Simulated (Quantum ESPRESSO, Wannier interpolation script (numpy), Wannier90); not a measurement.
# Strain and the Hall conductivities of NbP, part 2 of 2

How sensitive is the Hall response of NbP to the lattice?

Quantum ESPRESSO and Wannier90; PBE, plane waves, spinors with spin–orbit coupling; Wannier interpolation.

So far. Step 6 (Sums over the zone): On the meshes from coarse to fine the spin Hall component z:xy at 300 K reads -262, -40 and -136 (hbar/e) S/cm. The last step changes it by about 71 %, so the sum is not converged. Step 7 (Self-consistent run, Quantum ESPRESSO): The run, held to time reversal, converged; its Fermi energy lies at 16.50 eV on this program's zero.

## 9. Berry-phase sums

Level of this step: Wannier interpolation of PBE plane-wave DFT on spinors with spin-orbit coupling, PseudoDojo norm-conserving fully relativistic potentials; rigid bands, intrinsic parts (Wannier interpolation script (numpy)).

The same sums are made on Wannier90's model.

berry.in

```
seed = w
model = wannier90
reduce_mesh = true
fermi_energy = 16.50271
temperature = 300
threads = 8
electrons = 20
meshes = 18 18 18  36 36 36  54 54 54
outer_window = 3.14 49.1
frozen_window = 3.14 19.5
l_leaves_out = 2 5  # p shells of the metals
broadening = 0.2
plane = -0.0 -0.5 -0.5  0 1 0  0 0 1
plane_points = 61
node_window = 0.2
node_mesh = 10
```

Launch:

```
> python berry.py berry.in
```

Output:

```text
Wannier interpolation of Berry-phase quantities

 bands 106, functions 52, k-points 216 (6 6 6), neighbours 10
 states in the outer window: 100 to 104; frozen: 20 to 28
 subspace: Omega_I = 53.8441 A^2 [...]; least singular value of the projections 8.44e-02; [...]; share on the trial orbitals 0.9574
 total spread 94.7100 A^2
   n      centre (A)                     spread (A^2)
   1    0.0000    0.0000    8.3657     2.8650
   2    0.0000    0.0000    8.3657     2.8650
   3    0.0000    0.0000    8.5252     3.0640
   4    0.0000    0.0000    8.5252     3.0640
   5    0.0000    0.0000    8.2744     3.0274
   6    0.0000    0.0000    8.2744     3.0274
[...]
sums are averaged over 16 operations of the point group (8 with time reversal)
 Fermi level of the model for 20 electrons at 300 K: 16.4921 eV (-11 meV from the typed one)
 model ready after 28 s

 anomalous Hall conductivity at the Fermi level (S/cm)
   mesh            T = 0: yz          zx          xy    |  T: yz          zx          xy       seconds   points summed
   18   18   18          0.0         0.0         0.0  |         0.0         0.0         0.0      11.8      5832
   36   36   36          0.0         0.0         0.0  |         0.0         0.0         0.0      10.6      6480
   54   54   54          0.0         0.0         0.0  |         0.0         0.0         0.0      21.0     16200
 mesh 18 18 18: spin Hall z:xy x:yz y:zx    -284.0    -129.5    -139.4; orbital    2201.4    2399.9    3002.0; Nernst   0.000   0.000   0.000
 mesh 36 36 36: spin Hall z:xy x:yz y:zx      28.2    -174.7    -151.4; orbital    2265.2    2399.2    3101.6; Nernst   0.000   0.000   0.000
 mesh 54 54 54: spin Hall z:xy x:yz y:zx    -113.0    -155.4    -141.9; orbital    2219.2    2397.0    3039.5; Nernst   0.000   0.000   0.000
 largest part removed by the averaging on the shifted mesh 18 18 18 (noise of model and mesh): ahc 42, shc 82, ohc 111

 at the Fermi level, T = 300 K: states below 19.999, density of states 0.173 /eV a cell
[...]
plasma energies xx yy zz (eV):    1.176    1.176    0.800
[...]
spin Hall conductivity ((hbar/e) S/cm); rows current, columns field
   x         0.0        0.0        0.0
             0.0        0.0     -155.4
             0.0      141.9        0.0
   y         0.0        0.0      155.4
             0.0        0.0        0.0
          -141.9        0.0        0.0
   z         0.0     -113.0        0.0
           113.0        0.0        0.0
             0.0        0.0        0.0
 orbital (atom-centred) Hall conductivity ((hbar/e) S/cm); rows current, columns field
   x         0.0        0.0        0.0
             0.0        0.0     2397.0
             0.0    -3039.5        0.0
   y         0.0        0.0    -2397.0
             0.0        0.0        0.0
          3039.5        0.0        0.0
   z         0.0     2219.2        0.0
         -2219.2        0.0        0.0
             0.0        0.0        0.0
 Berry curvature dipole D_ab:   0.0000  -0.0083   0.0000   0.0083   0.0000   0.0000   0.0000   0.0000   0.0000

[...]
curvature map on 61 x 61 points: largest |Omega| x y z (A^2)       40.4       40.3       36.2

 touching points of neighbouring bands within 0.2 eV: 3 found (3 s; the search isn't exhaustive)
    k (fractional)              lower band  E-EF (eV)  Chern number
  -0.0327  -0.0326  -0.1826       21       0.083 line or unresolved
   0.0588  -0.3583  -0.0588       21       0.118 line or unresolved
  -0.3583   0.0588  -0.0588       21       0.118 line or unresolved

 done after 99 s
```

It took 99 s on 8 threads of Arm Neoverse V1, shared host; peak memory 1.8 GiB.

The model follows the run's bands within 1.5 eV of the Fermi energy to 2.7 meV r.m.s. and 12 meV at worst, inside the 50 and 400 meV that were set as limits.

On the meshes from coarse to fine the spin Hall component z:xy at 300 K reads -284, 28 and -113 (hbar/e) S/cm. The last step changes it by about 125 %, so the sum is not converged.

## 10. The other members

The remaining members follow the same steps, on meshes that follow the cell. Their meshes and the values on the three meshes of the zone sum are listed; a run whose values don't stand shows the reason.

| run | SCF mesh | Wannier mesh | finest sum | spin Hall value on the three meshes |
| --- | --- | --- | --- | --- |
| volume strain -0.040 | 9×9×9 | 6×6×6 | 54×54×54 | -272, 69, -105 |
| volume strain +0.060 | 9×9×9 | 6×6×6 | 54×54×54 | -258, -49, -136 |

## 11. The runs together

| run | spin Hall conductivity ((hbar/e) S/cm) | miss along the path near the Fermi energy, r.m.s. (eV) |
| --- | --- | --- |
| unstrained | -136 | 0.0027 |
| volume strain -0.080 | -113 | 0.0027 |
| volume strain -0.040 | -105 | 0.0028 |
| volume strain +0.060 | -136 | 0.0023 |

The runs together, line z:xy. Table of spin Hall conductivity, z:xy by shift of the Fermi energy, zero at the neutral filling; values in (hbar/e) S/cm:

| shift of the Fermi energy (eV) | unstrained | volume strain -0.080 | volume strain -0.040 | volume strain +0.060 |
| --- | --- | --- | --- | --- |
| -1.50 | -242 | -289 | -252 | -372 |
| -1.35 | -161 | -96.9 | -116 | -180 |
| -1.20 | -101 | -47.6 | -66.3 | -120 |
| -1.05 | -90.3 | -60.7 | -88.3 | -92.2 |
| -0.90 | -89.1 | -66 | -57.7 | -148 |
| -0.75 | -191 | -145 | -194 | -170 |
| -0.60 | -30.8 | 80 | 32.6 | -153 |
| -0.45 | -117 | -89.4 | -122 | -125 |
| -0.30 | -218 | -220 | -223 | -207 |
| -0.15 | -449 | -420 | -444 | -454 |
| 0.00 | -136 | -113 | -105 | -136 |
| 0.15 | -236 | -281 | -300 | -156 |
| 0.30 | 70.6 | 101 | 91.4 | 19.1 |
| 0.45 | 38.2 | 18.2 | 28 | 40.4 |
| 0.60 | 150 | 150 | 153 | 141 |
| 0.75 | 180 | 182 | 185 | 145 |
| 0.90 | 148 | 168 | 154 | 109 |
| 1.05 | 104 | 136 | 121 | 86.9 |
| 1.20 | 90.8 | 102 | 98.2 | 102 |
| 1.35 | 104 | 92 | 100 | 71.8 |
| 1.50 | 44.5 | 115 | 88.9 | 141 |

The three components z:xy, x:yz and y:zx, in (ħ/e) S/cm:

| run | z:xy | x:yz | y:zx |
| --- | --- | --- | --- |
| unstrained | -136 | -181 | -167 |
| volume strain -0.080 | -113 | -155 | -142 |
| volume strain -0.040 | -105 | -166 | -155 |
| volume strain +0.060 | -136 | -168 | -156 |

## 12. Summary of results

| Property | Result |
| --- | --- |
| spin Hall conductivity z:xy, unstrained | -136 (hbar/e) S/cm, in doubt |
| spin Hall conductivity z:xy, volume strain -0.080 | -113 (hbar/e) S/cm, in doubt |
| spin Hall conductivity z:xy, volume strain -0.040 | -105 (hbar/e) S/cm, in doubt |
| spin Hall conductivity z:xy, volume strain +0.060 | -136 (hbar/e) S/cm, in doubt |

The component that moves most, z:xy, spans -136 to -105 (ħ/e) S/cm over the 4 runs whose values stand. Atoms moved with the cell and were not relaxed. In doubt for unstrained: the spin Hall value (not converged in the mesh; on the coarsest mesh the averaging over the point group removed a part that isn't small against it). In doubt for volume strain -0.080: the spin Hall value (not converged in the mesh; on the coarsest mesh the averaging over the point group removed a part that isn't small against it). In doubt for volume strain -0.040: the spin Hall value (not converged in the mesh; on the coarsest mesh the averaging over the point group removed a part that isn't small against it). In doubt for volume strain +0.060: the spin Hall value (not converged in the mesh; on the coarsest mesh the averaging over the point group removed a part that isn't small against it). 1 further run of the series didn't reach a zone sum or differed in other settings, and is left out. Only the intrinsic part is computed; wherever there are carriers, scattering adds side-jump and skew parts of either sign. The cell comes from a database of computed structures and need not be a phase that has been made.

[Logs and program files are shortened in this print: banners, set-up blocks, solver, clock and traceback lines can be left out without a mark of their own.]

[Logs are printed without paths, hosts, clocks, repeated set-up lines and the standing remarks that a program may print on its own settings, such as how far it seeks lower states.]

[Hosts, paths, dates, database ids (printed as entryN), source tags and the programs' standing remarks are cut or masked in the printed files.]

[Where a cell is said to come from a database of computed structures, the database is the Materials Project.]

[Lattice constants of own cells that a recipe calls measured were typed without a cited source.]

[This study's Quantum ESPRESSO runs used version 7.5.]
